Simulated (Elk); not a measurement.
# LaFeO3: spin-resolved bands and density of states

Wanted: the exchange-split electronic structure of LaFeO3.

Main program and level: Elk 11.2.3 (patched build); PBE; all-electron APW+lo, Dirac cores, scalar-relativistic bands.

The database entry behind the starting cell is an old determination (1943), so it need not match the best structure at ambient conditions.

### 1. Set-up

It takes space group Pm-3m (No. 221, cubic). Conventional cell: a = 3.890 Å, b = 3.890 Å, c = 3.890 Å, α = 90.00°, β = 90.00°, γ = 90.00°. La has 12 O at 2.75 Å nearest. Fe has 6 O at 1.95 Å nearest. Nearest to O lie 2 Fe at 1.95 Å and 4 La at 2.75 Å. Farther neighbours and most contacts between anions are not listed.

### 2. Ground-state run

Bands and densities of states are read from a converged potential, so the magnetic state comes first.

This is the lowest of the starts that converged (ferro +).

Moments are seeded by fields in the spheres (the last three columns under atoms), set against the wanted direction and reduced each loop.

File elk.in:

```
tasks
  0

xctype
  20

rgkmax
  7.0

nempty
  20

swidth
  0.005

reducebf
  0.6

epsengy
  1e-05

maxscl
  100

lmaxi
  3

spinpol
  .true.

sppath
  './'

avec
  7.35103462479 0.00000000000 0.00000000000
  0.00000000000 7.35103462479 0.00000000000
  0.00000000000 0.00000000000 7.35103462479

atoms
  3
  'La.in'
  1
  0.0000000000 0.0000000000 0.0000000000   0.000000 0.000000 0.000000
  'Fe.in'
  1
  0.5000000000 0.5000000000 0.5000000000   0.000000 0.000000 -0.600000
  'O.in'
  3
  0.5000000000 0.5000000000 0.0000000000   0.000000 0.000000 0.000000
  0.0000000000 0.5000000000 0.5000000000   0.000000 0.000000 0.000000
  0.5000000000 0.0000000000 0.5000000000   0.000000 0.000000 0.000000

ngridk
  6 6 6
```

Started as:

```sh
> OMP_NUM_THREADS=2 elk
```

Numbers of over 12 decimals in the logs are rounded to 6 here.

Log:

```text
Warning(gndstate): core states of species 1 leak from the muffin-tin :   0.2147602862E-03

--- INFO.OUT ---
┌─────────────────────────┐
│ Elk code version 11.2.3 │
└─────────────────────────┘

All units are atomic (Hartree, Bohr, etc.)

┌─────────────────────────────────────────────────┐
│ Ground-state run starting from atomic densities │
└─────────────────────────────────────────────────┘

Lattice vectors :
   7.351034625       0.000000000       0.000000000
   0.000000000       7.351034625       0.000000000
   0.000000000       0.000000000       7.351034625

Species : 1 (La)
 parameters loaded from : La.in
 name : lanthanum
 nuclear charge    :   -57.00000000
 electronic charge :    57.00000000
 atomic mass :    253209.2366
 muffin-tin radius :    2.800000000
 number of radial points in muffin-tin :   1393
 inner part over the whole radius :   0.9924947902E-02
 number on inner part of muffin-tin    :    996
 approximate nuclear radius :   0.9226798129E-04
 number of mesh points to nuclear radius :    505
 atomic positions (lattice), magnetic fields (Cartesian) :
  1 :   0.00000000  0.00000000  0.00000000    0.00000000  0.00000000  0.00000000

Species : 2 (Fe)
 parameters loaded from : Fe.in
 name : iron
 nuclear charge    :   -26.00000000
 electronic charge :    26.00000000
 atomic mass :    101799.2075
 muffin-tin radius :    2.071724179
 number of radial points in muffin-tin :    993
 inner part over the whole radius :   0.9862943250E-02
 number on inner part of muffin-tin    :    697
 approximate nuclear radius :   0.7160107270E-04
 number of mesh points to nuclear radius :    335
 atomic positions (lattice), magnetic fields (Cartesian) :
  1 :   0.50000000  0.50000000  0.50000000    0.00000000  0.00000000 -0.60000000

Species : 3 (O)
 parameters loaded from : O.in
 name : oxygen
 nuclear charge    :   -8.000000000
 electronic charge :    8.000000000
 atomic mass :    29165.12205
 muffin-tin radius :    1.553793134
 number of radial points in muffin-tin :    593
 inner part over the whole radius :   0.9924950873E-02
 number on inner part of muffin-tin    :    406
 approximate nuclear radius :   0.5115538663E-04
 number of mesh points to nuclear radius :    175
 atomic positions (lattice), magnetic fields (Cartesian) :
  1 :   0.50000000  0.50000000  0.00000000    0.00000000  0.00000000  0.00000000
  2 :   0.00000000  0.50000000  0.50000000    0.00000000  0.00000000  0.00000000
  3 :   0.50000000  0.00000000  0.50000000    0.00000000  0.00000000  0.00000000

Total number of atoms per unit cell :    5
Total muffin-tin volume :    176.3387190
 ratio of muffin-tin to unit cell volume :   0.4439175106

Spin treatment :
 spin-polarised
 global magnetic field (Cartesian) :    0.000000000       0.000000000       0.000000000
 collinear magnetisation in z-direction

Number of Bravais lattice symmetries :   48
Number of crystal symmetries         :   48
Crystal has inversion symmetry
Real symmetric eigensolver will be used

k-point grid :      6     6     6
k-point offset :    0.000000000       0.000000000       0.000000000
k-point set is reduced with full crystal symmetry group
Total number of k-points :       20

Muffin-tin radius times maximum |G+k| :    7.000000000
 using average radius
Maximum |G+k| for APW functions       :    3.671417152
Maximum (1/2)|G+k|²                   :    6.739651954
Maximum |G| for potential and density :    12.00000000
Constant for pseudocharge density :    8
 order of it for each species :   15  15  15
 order of it for pair densities of each species (exact exchange by exxq0 0: 15) :   15  12   5
Radial integration step length :    1

G-vector grid sizes :     30    30    30
Number of G-vectors :    11633

Maximum angular momentum used for
 APW functions            :    8
 outer part of muffin-tin :    6
 inner part of muffin-tin :    3

Number of empty states         :    100
Total number of valence states :    246
Total number of core states    :     62

Third-order local-orbitals added for an l without core states : T
Total number of local-orbitals :     60

Exchange-correlation functional :     20     0     0
 Perdew-Burke-Ernzerhof, Phys. Rev. Lett. 77, 3865 (1996)
 gradient requirement :    1
 generalised gradient approximation (GGA)

Smearing type :    3
 Fermi-Dirac
Smearing width :   0.5000000000E-02
Effective electronic temperature (K) :    1578.875124

Mixing type :    3
 Broyden mixing, J. Phys. A: Math. Gen. 17, L317 (1984)

Kohn-Sham potential initialised from atomic data

┌──────────────────────────────┐
│ Self-consistent loop started │
└──────────────────────────────┘

┌─────────────────┐
│ Loop number : 1 │
└─────────────────┘

Energies :
 Fermi                       :     0.216417
 sum of occupied eigenvalues :     -6100.8054082679
 electron kinetic            :      10607.440646767
 core electron kinetic       :      10365.021526058
 Coulomb                     :     -20319.089245723
 Coulomb potential           :     -16329.226353383
 nuclear-nuclear             :     -1087.9614033814
 electron-nuclear            :     -22155.942182657
 Hartree                     :      2924.8143403153
 Madelung                    :     -12154.476069031
 xc potential                :     -378.85228766243
 xc effective B-field        :    -0.200662
 external B-field            :      0.000000
 exchange                    :     -280.90985183573
 correlation                 :     -5.152121
 electron entropic           :    -0.48086128822114E-02
 total energy                :     -9997.7153799548
 (external B-field energy excluded from total)

Density of states at Fermi energy :    55.76459434
 (states/Hartree/unit cell)

Estimated indirect band gap :   0.6166299787E-02
 from k-point 12 to k-point 7
Estimated direct band gap   :   0.1160223793E-01
 at k-point 12

Charges :
 core                        :    62.00000000
 valence                     :    45.00000000
 interstitial                :    6.919821802
 muffin-tins (core leakage)
  species : 1 (La)
   atom 1                    :    54.08986849     (  0.2267835787E-03)
  species : 2 (Fe)
   atom 1                    :    23.66178655     ( -0.2173609523E-06)
  species : 3 (O)
   atom 1                    :    7.442841053     ( -0.7808330160E-07)
   atom 2                    :    7.442841053     ( -0.7808330160E-07)
   atom 3                    :    7.442841053     ( -0.7808330160E-07)
 total in muffin-tins        :    100.0801782
 total calculated charge     :    106.9992716
 total charge                :    107.0000000
 error                       :   0.7283741396E-03

Moments :
 interstitial                :   0.1530405829
 muffin-tins
  species : 1 (La)
   atom 1                    :   0.4570226695E-02
  species : 2 (Fe)
   atom 1                    :    3.082012311
  species : 3 (O)
   atom 1                    :   0.5997326026E-01
   atom 2                    :   0.5997326026E-01
   atom 3                    :   0.5997326026E-01
 total in muffin-tins        :    3.266502319
 total moment                :    3.419542902

[... earlier loops left out ...]

┌──────────────────┐
│ Loop number : 24 │
└──────────────────┘

Energies :
 Fermi                       :     0.383603
 sum of occupied eigenvalues :     -6084.8152676084
 electron kinetic            :      10609.249296757
 core electron kinetic       :      10364.355748071
 Coulomb                     :     -20319.892369799
 Coulomb potential           :     -16321.744994498
 nuclear-nuclear             :     -1087.9614033814
 electron-nuclear            :     -22164.767330894
 Hartree                     :      2932.8363644764
 Madelung                    :     -12159.019872550
 xc potential                :     -372.15547791648
 xc effective B-field        :    -0.164092
 external B-field            :      0.000000
 exchange                    :     -280.60020040200
 correlation                 :     -5.176242
 electron entropic           :    -0.50031365840181E-02
 total energy                :     -9996.4245183715
 (external B-field energy excluded from total)

Density of states at Fermi energy :    57.58847662
 (states/Hartree/unit cell)

Estimated indirect band gap :   0.7962295384E-02
 from k-point 4 to k-point 6
Estimated direct band gap   :   0.1491808726E-01
 at k-point 12

Charges :
 core                        :    62.00000000
 valence                     :    45.00000000
 interstitial                :    7.355124257
 muffin-tins (core leakage)
  species : 1 (La)
   atom 1                    :    54.41203630     (  0.2147602862E-03)
  species : 2 (Fe)
   atom 1                    :    24.22262334     ( -0.2173615119E-06)
  species : 3 (O)
   atom 1                    :    7.003405367     ( -0.7331300367E-07)
   atom 2                    :    7.003405367     ( -0.7331300367E-07)
   atom 3                    :    7.003405367     ( -0.7331300367E-07)
 total in muffin-tins        :    99.64487574
 total calculated charge     :    106.9995157
 total charge                :    107.0000000
 error                       :   0.4842532201E-03

Moments :
 interstitial                :   0.1082995231
 muffin-tins
  species : 1 (La)
   atom 1                    :   0.6446886687E-02
  species : 2 (Fe)
   atom 1                    :    2.793342051
  species : 3 (O)
   atom 1                    :   0.8177961670E-01
   atom 2                    :   0.8177961670E-01
   atom 3                    :   0.8177961670E-01
 total in muffin-tins        :    3.045127788
 total moment                :    3.153427311

┌──────────────────────────────┐
│ Self-consistent loop stopped │
└──────────────────────────────┘

Warning : core states of species 1 leak from the muffin-tin :   0.2147602862E-03

Wrote STATE.OUT
```

It took 6.4 min on 2 threads of Arm Neoverse V2, shared host; peak memory 0.34 GiB; 13 min of CPU time.

Spin moment in the muffin-tin sphere by atom:

```csv
atom,spin moment in the muffin-tin sphere (μB)
La1,0.01
Fe2,2.79
O3,0.08
O4,0.08
O5,0.08
```

This step gave:

| Quantity | Value |
| --- | --- |
| density of states at the Fermi level | 2.116 states/eV/cell |
| moment between the spheres | 0.1083 μB |
| magnetization | 3.153 μB |
| final state | ferromagnetic |

### 3. Bands and density of states

The potential is kept. Point names follow a standard table for this cell's lattice and can differ from other conventions. The density of states is interpolated from the levels on the mesh (so its value at the Fermi level can differ from the smeared one of the ground-state run), and the bands are solved anew along a path of special points.

elk.in, as its differences from that of step 2:

```diff
@@ -1,3 +1,7 @@
 tasks
-  0
+  10
+  20
+  15
+  33
+  73
 
@@ -45,3 +49,3 @@
   1
-  0.5000000000 0.5000000000 0.5000000000   0.000000 0.000000 -0.600000
+  0.5000000000 0.5000000000 0.5000000000   0.000000 0.000000 -0.000600
   'O.in'
@@ -54 +58,22 @@
   6 6 6
+
+wplot
+  300 60 1
+  -0.35000 0.25000
+
+plot1d
+  7 84
+  0.00000000 0.00000000 0.00000000
+  0.00000000 0.50000000 0.00000000
+  0.50000000 0.50000000 0.00000000
+  0.00000000 0.00000000 0.00000000
+  0.50000000 0.50000000 0.50000000
+  0.00000000 0.50000000 0.00000000
+  0.50000000 0.50000000 0.50000000
+
+plot3d
+  0 0 0
+  1 0 0
+  0 1 0
+  0 0 1
+  20 20 20
```

Started as:

```sh
> OMP_NUM_THREADS=2 elk
```

Log:

```text
┌─────────────────────────────────┐
│ Elk code version 11.2.3 started │
└─────────────────────────────────┘

Info(readinput): the functional depends on the density's gradient
 muffin-tin radial points multiplied by    2.00000
 (not where nrmtscf is given)

┌───────────────────┐
│ Current task : 10 │
└───────────────────┘
Info(checkmt): changed muffin-tin radius of species 2 (Fe) from   2.4000 to   2.0717
Info(checkmt): changed muffin-tin radius of species 3 (O) from   1.8000 to   1.5538

Info(writedos):
 Total density of states written to TDOS.OUT

 Partial density of states written to PDOS_Sss_Aaaaa.OUT
 for all species and atoms

 Spin-quantisation axis :    0.000000000       0.000000000       1.000000000

 Eigenvalues of a random matrix symmetrised with the site
 symmetries in the Yₗₘ basis written to ELMIREP.OUT for all
 species and atoms. Degenerate eigenvalues correspond to
 irreducible representations of each site symmetry group

 Interstitial density of states written to IDOS.OUT

 Fermi energy is at zero in plots

 DOS units are states/Hartree/unit cell

┌───────────────────┐
│ Current task : 20 │
└───────────────────┘

Info(bandstr):
 Band structure plot written to BAND.OUT

 Fermi energy is at zero in plot

 Vertex location lines written to BANDLINES.OUT

┌───────────────────┐
│ Current task : 15 │
└───────────────────┘

Info(writelsj):
 muffin-tin L, S and J expectation values written to LSJ.OUT

┌───────────────────┐
│ Current task : 33 │
└───────────────────┘

Info(rhoplot): 3D density plot written to RHO3D.OUT

┌───────────────────┐
│ Current task : 73 │
└───────────────────┘

Info(vecplot):
 3D magnetisation density written to MAG3D.OUT

┌──────────────────┐
│ Elk code stopped │
└──────────────────┘
```

Run time: 2.8 min. Hardware: 2 threads; peak memory 0.62 GiB; 5.2 min of CPU time.

The electronic bands at the labelled points (eV, zero at the Fermi level; # counts the bands kept):

```csv
point,up #13,up #14,up #15,up #16,down #10,down #11,down #12,down #13
Γ,-2.31,-2.31,1.02,1.02,-0.99,-0.99,-0.99,0.53
0.45 of the way,-2.24,-0.92,1.90,2.05,-0.94,-0.24,-0.24,0.57
X,-1.75,-0.13,3.43,3.61,-0.87,0.47,0.47,0.58
0.45 of the way,-1.55,0.78,3.68,4.45,-0.20,0.42,0.45,1.06
M,-1.37,1.93,3.97,4.18,0.46,0.46,0.58,1.23
halfway,-1.59,0.19,2.69,3.12,-0.20,-0.06,-0.02,1.02
Γ,-2.31,-2.31,1.02,1.02,-0.99,-0.99,-0.99,0.53
halfway,0.16,0.16,3.22,3.22,0.12,0.12,0.13,2.29
R,1.94,1.94,2.99,2.99,0.90,0.91,0.91,3.01
halfway,0.09,1.13,4.01,4.20,0.25,0.53,0.55,2.25
X,-1.75,-0.13,3.43,3.61,-0.87,0.47,0.47,0.58
0.47 of the way,-0.10,1.03,4.00,4.09,0.16,0.50,0.52,2.09
R,1.94,1.94,2.99,2.99,0.90,0.91,0.91,3.01
```

The density of states has structure finer than the step of the table below, so its rows give means over 1 eV, whole bins alone (the curve runs from -9.52 to 6.75 eV). Peaks (eV: height): up -6.7: 3.09, -5.9: 4.49, -3.7: 4.70, -2.0: 5.72; down -5.7: 7.84, -3.4: 3.86, 0.4: 4.80, 5.1: 3.24; La1 d up 3.9: 1.38, 4.5: 1.18, 5.1: 1.81; La1 d down 4.0: 1.43, 4.5: 1.27, 5.1: 1.93; Fe2 d up -6.7: 1.07, -3.7: 0.788, -2.0: 3.66.

Density of states against energy, zero at the Fermi level; means over each step; 7 of 8 lines; values in states/eV/cell:

```csv
energy (eV),up,down,La1 d up,La1 d down,Fe2 d up,Fe2 d down,O3 p up
-9,0,0,0,0,0,0,0
-8,0.271,0.0501,0.00203,1.5e-4,0.0257,4.9e-4,0.0414
-7,1.56,0.809,0.0170,0.0118,0.410,0.0515,0.216
-6,2.80,2.55,0.0703,0.0516,0.586,0.342,0.392
-5,1.18,1.81,0.0306,0.0711,0.276,0.178,0.167
-4,1.96,1.29,0.0489,0.0373,0.312,0.0581,0.342
-3,1.66,2.38,0.0330,0.0524,0.275,0.0783,0.311
-2,2.78,0.110,0.0409,0.00177,1.75,2.9e-4,0.214
-1,0.602,0.201,9.0e-4,0.00343,0.394,0.159,0.0418
0,0.500,2.28,0.00103,0.0388,0.289,1.77,0.0468
1,0.560,1.15,0.00672,0.0151,0.299,0.930,0.0626
2,0.326,0.786,0.0983,0.0873,0.0724,0.464,0.0219
3,0.637,1.19,0.335,0.301,0.00495,0.433,0.0227
4,1.76,1.88,1.05,1.01,0.0149,0.138,0.0456
5,2.00,2.01,1.22,1.22,0.0110,0.0278,0.0873
6,0.495,0.586,0.288,0.351,0.00104,0.00341,0.0229
```

### 4. What came out

| Property | Result |
| --- | --- |
| state | ferromagnetic |
| largest moment | 2.79 μB |

What this shows: Right at the Fermi level (the table gives means over its steps) the density of states is 0.50 states/eV a cell for spin up and 1.5 for spin down. Within the window shown, the centres of the Fe2 d states of the two spins lie 2.8 eV apart, a rough measure of the splitting of the spins. The state is the lowest of the starts that converged; no opposed start was among them. These are Kohn–Sham levels without spin–orbit coupling. With a GGA and lmaxo under 10 this build's totals carry angular errors that reach some ten meV an atom in oxides, so smaller differences are in doubt.

[Logs and program files are shortened in this print: banners, set-up blocks, solver, clock and traceback lines can be left out without a mark of their own.]

[Logs are printed without paths, hosts, clocks, repeated set-up lines and the standing remarks that a program may print on its own settings, such as how far it seeks lower states.]

[Hosts, paths, dates, database ids (printed as entryN), source tags and the programs' standing remarks are cut or masked in the printed files.]

[Where a cell is said to come from a database of computed structures, the database is the Materials Project.]
